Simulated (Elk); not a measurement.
# Optical spectrum of La2O3, level by level, part 2 of 2

Settings are changed, step by step, from a base run on La2O3.

Elk 11.2.3 (patched build); DFT, LDA, all-electron APW+lo, Dirac cores, scalar-relativistic bands, independent-particle optical response without local fields.

So far. Step 6 (Functional PBE): ε∞ goes from 4.83 to 4.68 and the centre of weight of the strongest loss peak stays at 13.1 eV, at about the same cost with the bands' step included (this step alone took 2 s, against 1.9 s). Step 7 (Ground state with TB-mBJ): With TB-mBJ the gap on the mesh is 4.82 eV, against 3.79 eV in the first ground state.

**8. Functional TB-mBJ**

The TB-mBJ potential is a meta-GGA potential fitted to gaps; it has no energy functional, so it serves for bands and spectra only.

This step: DFT, mBJ, all-electron APW+lo, Dirac cores, scalar-relativistic bands, independent-particle optical response without local fields (Elk 11.2.3 (patched build)).

elk.in reads:

```
tasks
  121

optcomp
  1 1
  3 3

xctype
  100 208 12

metagga
  .true.

nempty
  8

lorbcnd
  .true.

rgkmax
  7.0

swidth
  0.0055124

wplot
  400 100 0
  0.0 0.58799

sppath
  './'

avec
  7.428093646177 0.000000000000 0.000000000000
  -3.714046823089 6.432917799279 0.000000000000
  0.000000000000 0.000000000000 11.549918239242

atoms
  2
  'La.in'
  2
  0.333333333333 0.666666666667 0.246235680000   0.000 0.000 0.000
  0.666666666667 0.333333333333 0.753764320000   0.000 0.000 0.000
  'O.in'
  3
  0.000000000000 0.000000000000 0.000000000000   0.000 0.000 0.000
  0.333333333333 0.666666666667 0.645890650000   0.000 0.000 0.000
  0.666666666667 0.333333333333 0.354109350000   0.000 0.000 0.000

ngridk
  9 9 4
```

Launch:

```console
$ OMP_NUM_THREADS=4 elk
```

Output:

```text
┌─────────────────────────────────┐
│ Elk code version 11.2.3 started │
└─────────────────────────────────┘

Info(readinput): parameters set by metagga option
 lmaxi : 2
 gmaxvr :    16.00000000
 nrmtscf :    3.000000000
 msmgmt : 4
 epspot :    1000000.000
 epsengy :   0.1000000000E-05
 rminall :   0.1000000000E-04

┌────────────────────┐
│ Current task : 121 │
└────────────────────┘
Info(checkmt): changed muffin-tin radius of species 1 (La) from   2.8000 to   2.6880
Info(checkmt): changed muffin-tin radius of species 2 (O) from   1.8000 to   1.7280

Info(findsymcrys): atomic basis shift (lattice) :
   0.000000000      0.5000000000       0.000000000
See GEOMETRY.OUT for new atomic positions

Info(dielectric):
 dielectric tensor written to EPSILON_ij.OUT
 optical conductivity written to SIGMA_ij.OUT
 for components
  i = 1, j = 1
  i = 3, j = 3

┌──────────────────┐
│ Elk code stopped │
└──────────────────┘
```

Elapsed: 2.2 s, on 4 threads of Arm Neoverse V2, shared host; peak memory 0.08 GiB.

This step gave:

| Quantity | Value |
| --- | --- |
| electronic dielectric constant ε∞, mean over x, y and z (by symmetry where fewer were run) | 3.991 |
| centre of weight of the strongest loss peak in the window | 13.37 eV |

TB-mBJ gaps from this build of Elk lie 0.1 to 0.25 eV off published all-electron values in test cases.

The runs together, line E ∥ x. Table of Im ε, E ∥ x by photon energy; read off at these points:

```
photon energy (eV)  base run  functional TB-mBJ
              0.00         0                  0
              0.50    0.0103            0.00597
              1.00    0.0215             0.0123
              1.50    0.0347             0.0193
              2.00    0.0514             0.0277
              2.50    0.0749             0.0382
              3.00     0.113             0.0524
              3.50     0.188             0.0732
              4.00     0.469              0.108
              4.50      1.90              0.182
              5.00      3.37              0.494
              5.50      3.84               1.98
              6.00      4.70               2.63
              6.50      6.70               3.72
              6.72      7.40               4.36
              7.00      6.88               4.44
              7.50      6.16               4.76
              8.00      4.90               5.50
              8.50      4.55               4.86
              9.00      5.28               5.42
              9.50      6.57               5.72
              9.92      7.24               6.90
             10.00      7.02               6.91
             10.20      5.57               7.08
             10.50      4.00               5.41
             11.00      2.60               2.89
             11.50      1.99               2.23
             12.00      1.45               1.40
             12.50      1.04               1.04
             13.00     0.694              0.688
             13.50     0.703              0.476
             14.00     0.883              0.442
             14.50     0.922              0.381
             15.00     0.959              0.468
             15.50      1.26              0.721
```

ε∞ goes from 4.83 to 3.99 and the centre of weight of the strongest loss peak goes from 13.1 to 13.4 eV, at 4.6 times the base run's time with the bands' step included (this step alone took 2.2 s, against 1.9 s).

**9. RPA with local fields, TB-mBJ**

This step: DFT, mBJ, all-electron APW+lo, Dirac cores, scalar-relativistic bands, RPA, optical limit (Elk 11.2.3 (patched build)).

Edit elk.in of step 8 so:

```diff
@@ -1,3 +1,9 @@
 tasks
-  121
+  320
+
+fxctype
+  1
+
+gmaxrf
+  1.9
```

Launch:

```console
$ OMP_NUM_THREADS=4 elk
```

Output:

```text
┌─────────────────────────────────┐
│ Elk code version 11.2.3 started │
└─────────────────────────────────┘

Info(readinput): parameters set by metagga option
 lmaxi : 2
 gmaxvr :    16.00000000
 nrmtscf :    3.000000000
 msmgmt : 4
 epspot :    1000000.000
 epsengy :   0.1000000000E-05
 rminall :   0.1000000000E-04

┌────────────────────┐
│ Current task : 320 │
└────────────────────┘
Info(checkmt): changed muffin-tin radius of species 1 (La) from   2.8000 to   2.6880
Info(checkmt): changed muffin-tin radius of species 2 (O) from   1.8000 to   1.7280

Info(findsymcrys): atomic basis shift (lattice) :
   0.000000000      0.5000000000       0.000000000
See GEOMETRY.OUT for new atomic positions

Info(tddftlr):
 Dielectric tensor written to EPSILON_TDDFT_ij.OUT
 Inverse written to EPSINV_TDDFT_ij.OUT
 Macroscopic part written to EPSM_TDDFT_ij.OUT
 for components
  i = 1, j = 1
  i = 3, j = 3

 Faraday angle parameters Δδ and Δβ written to FARADAY.OUT
 MOKE Kerr angle written to KERR_TDDFT.OUT
 Magnetic linear dichroism (MLD) spectrum written to MLD.OUT

 Note that the q-vector is zero and therefore the head of the
 tensor is a 3 × 3 matrix and the wings are 3 × ngrf matrices

┌──────────────────┐
│ Elk code stopped │
└──────────────────┘
```

Elapsed: 7.4 min, on 4 threads; peak memory 0.29 GiB; 29 min of CPU time.

Numbers from this step:

```
electronic dielectric constant ε∞, mean over x, y and z (by symmetry where fewer were run) : 3.752
```

TB-mBJ gaps from this build of Elk lie 0.1 to 0.25 eV off published all-electron values in test cases.

The runs together, line E ∥ x. The Im ε, E ∥ x by photon energy; read off at these points:

```
photon energy (eV)  functional TB-mBJ  RPA with local fields, TB-mBJ
              0.00                  0                              -
              0.50            0.00597                        0.00553
              1.00             0.0123                         0.0114
              1.50             0.0193                         0.0179
              2.00             0.0277                         0.0256
              2.50             0.0382                         0.0352
              3.00             0.0524                         0.0481
              3.50             0.0732                         0.0667
              4.00              0.108                         0.0974
              4.50              0.182                          0.160
              5.00              0.494                          0.410
              5.50               1.98                           1.59
              6.00               2.63                           2.37
              6.50               3.72                           3.39
              7.00               4.44                           4.15
              7.50               4.76                           4.63
              7.84               5.59                           5.57
              8.00               5.50                           5.58
              8.50               4.86                           5.01
              9.00               5.42                           5.22
              9.50               5.72                           5.36
             10.00               6.91                           6.66
             10.20               7.08                           7.07
             10.50               5.41                           5.44
             11.00               2.89                           2.87
             11.50               2.23                           2.18
             12.00               1.40                           1.44
             12.50               1.04                           1.08
             13.00              0.688                          0.694
             13.50              0.476                          0.479
             14.00              0.442                          0.425
             14.50              0.381                          0.367
             15.00              0.468                          0.435
             15.50              0.721                          0.660
```

Against “functional TB-mBJ”: ε∞ goes from 3.99 to 3.75, at 4.2 times that run's time with the bands' step included (this step alone took 7.4 min, against 2.2 s).

**10. Bootstrap kernel, TB-mBJ**

A long-range kernel whose strength is iterated with ε.

This step: DFT, mBJ, all-electron APW+lo, Dirac cores, scalar-relativistic bands, linear-response TDDFT with the bootstrap kernel, optical limit (Elk 11.2.3 (patched build)).

Edit elk.in of step 9 so:

```diff
@@ -4,3 +4,3 @@
 fxctype
-  1
+  210
```

Launch:

```console
$ OMP_NUM_THREADS=4 elk
```

Output:

```text
┌─────────────────────────────────┐
│ Elk code version 11.2.3 started │
└─────────────────────────────────┘

Info(readinput): parameters set by metagga option
 lmaxi : 2
 gmaxvr :    16.00000000
 nrmtscf :    3.000000000
 msmgmt : 4
 epspot :    1000000.000
 epsengy :   0.1000000000E-05
 rminall :   0.1000000000E-04

┌────────────────────┐
│ Current task : 320 │
└────────────────────┘
Info(checkmt): changed muffin-tin radius of species 1 (La) from   2.8000 to   2.6880
Info(checkmt): changed muffin-tin radius of species 2 (O) from   1.8000 to   1.7280

[...]
Info(tddftlr): done 10 bootstrap iterations
 head of matrix v⁻¹⸍² f_xc v⁻¹⸍² :   0.2052664555
  multiplied by -4π gives α :   -2.579454355

Info(tddftlr):
 Dielectric tensor written to EPSILON_TDDFT_ij.OUT
 Inverse written to EPSINV_TDDFT_ij.OUT
 Macroscopic part written to EPSM_TDDFT_ij.OUT
 for components
  i = 1, j = 1
  i = 3, j = 3

 Faraday angle parameters Δδ and Δβ written to FARADAY.OUT
 MOKE Kerr angle written to KERR_TDDFT.OUT
 Magnetic linear dichroism (MLD) spectrum written to MLD.OUT

 Note that the q-vector is zero and therefore the head of the
 tensor is a 3 × 3 matrix and the wings are 3 × ngrf matrices

┌──────────────────┐
│ Elk code stopped │
└──────────────────┘
```

The job ended after 7.3 min (4 threads; peak memory 0.29 GiB).

Read-outs, printed or worked out from the files:

* electronic dielectric constant ε∞, mean over x, y and z (by symmetry where fewer were run): 4.409

TB-mBJ gaps from this build of Elk lie 0.1 to 0.25 eV off published all-electron values in test cases.

The runs together, line E ∥ x. Im ε, E ∥ x against photon energy; read off at these points:

```
photon energy (eV)  RPA with local fields, TB-mBJ  bootstrap kernel, TB-mBJ
              0.50                        0.00553                   0.00851
              1.00                         0.0114                    0.0176
              1.50                         0.0179                    0.0280
              2.00                         0.0256                    0.0405
              2.50                         0.0352                    0.0568
              3.00                         0.0481                    0.0796
              3.50                         0.0667                     0.115
              4.00                         0.0974                     0.176
              4.50                          0.160                     0.315
              5.00                          0.410                     0.948
              5.50                           1.59                      4.03
              6.00                           2.37                      5.26
              6.50                           3.39                      7.23
              6.64                           3.84                      7.57
              7.00                           4.15                      7.06
              7.50                           4.63                      7.24
              8.00                           5.58                      6.57
              8.50                           5.01                      5.33
              9.00                           5.22                      5.55
              9.50                           5.36                      5.20
             10.00                           6.66                      5.31
             10.20                           7.07                      4.87
             10.50                           5.44                      3.21
             11.00                           2.87                      1.89
             11.50                           2.18                      1.53
             12.00                           1.44                      1.05
             12.50                           1.08                     0.822
             13.00                          0.694                     0.561
             13.50                          0.479                     0.404
             14.00                          0.425                     0.376
             14.50                          0.367                     0.339
             15.00                          0.435                     0.421
             15.50                          0.660                     0.655
```

Against “RPA with local fields, TB-mBJ”: ε∞ goes from 3.75 to 4.41, at about the same cost with the bands' step included (this step alone took 7.3 min, against 7.4 min).

**11. Runs side by side**

Times include the step that made the bands; memory is that of the last step alone.

Times are for 4 threads of Arm Neoverse V2, shared host. The runs compared:

```
no.                            run  electronic dielectric constant ε∞, mean over x, y and z (by symmetry where fewer were run)     time  memory (GiB)
  1          independent particles                                                                                       4.833     30 s          0.04
  2          RPA with local fields                                                                                       4.564  4.4 min          0.14
  3                 functional PBE                                                                                       4.680     35 s          0.04
  4              functional TB-mBJ                                                                                       3.991  2.3 min          0.08
  5  RPA with local fields, TB-mBJ                                                                                       3.752  9.6 min          0.29
  6       bootstrap kernel, TB-mBJ                                                                                       4.409  9.6 min          0.29
```

**12. Summary of results**

```json
{
  "electronic dielectric constant ε∞, mean over x, y and z (by symmetry where fewer were run) (independent particles)": "4.83",
  "centre of weight of the strongest loss peak in the window, first axis": "13.1 eV"
}
```

ε∞ moves most in “RPA with local fields, TB-mBJ” (-22 %), “functional TB-mBJ” (-17 %) and “bootstrap kernel, TB-mBJ, local fields included” (-9 %). On the mesh the gap is 3.79 eV and the least direct gap 3.88 eV, so on this mesh the band edges lie at different points. With PBE the gap on the mesh is 3.95 eV, against 3.79 eV in the first ground state. With TB-mBJ the gap on the mesh is 4.82 eV, against 3.79 eV in the first ground state. Across the runs of step 11 the electronic dielectric constant ε∞, mean over x, y and z (by symmetry where fewer were run) runs from 3.75 (RPA with local fields, TB-mBJ) to 4.83 (independent particles), while the wall time spans a factor of 19. In the base spectrum excitons and phonon-assisted transitions are missing, and so are local fields; LDA gaps are as a rule too small, which pulls the onset down and ε∞ up. Long-range and bootstrap kernels model the attraction of electron and hole only roughly. Spin-orbit coupling is left out although heavy atoms are present. In the base run the sum runs over mesh points 0.26 Å⁻¹ apart with no interpolation, so peaks are partly noise of the mesh and static values carry its error.

[Machine, clock and banner lines and Python warnings are left out of the logs.]

[Logs are printed without paths, hosts, clocks, repeated set-up lines and the standing remarks that a program may print on its own settings, such as how far it seeks lower states.]

[Hosts, paths, dates, database ids (printed as entryN), source tags and the programs' standing remarks are cut or masked in the printed files.]
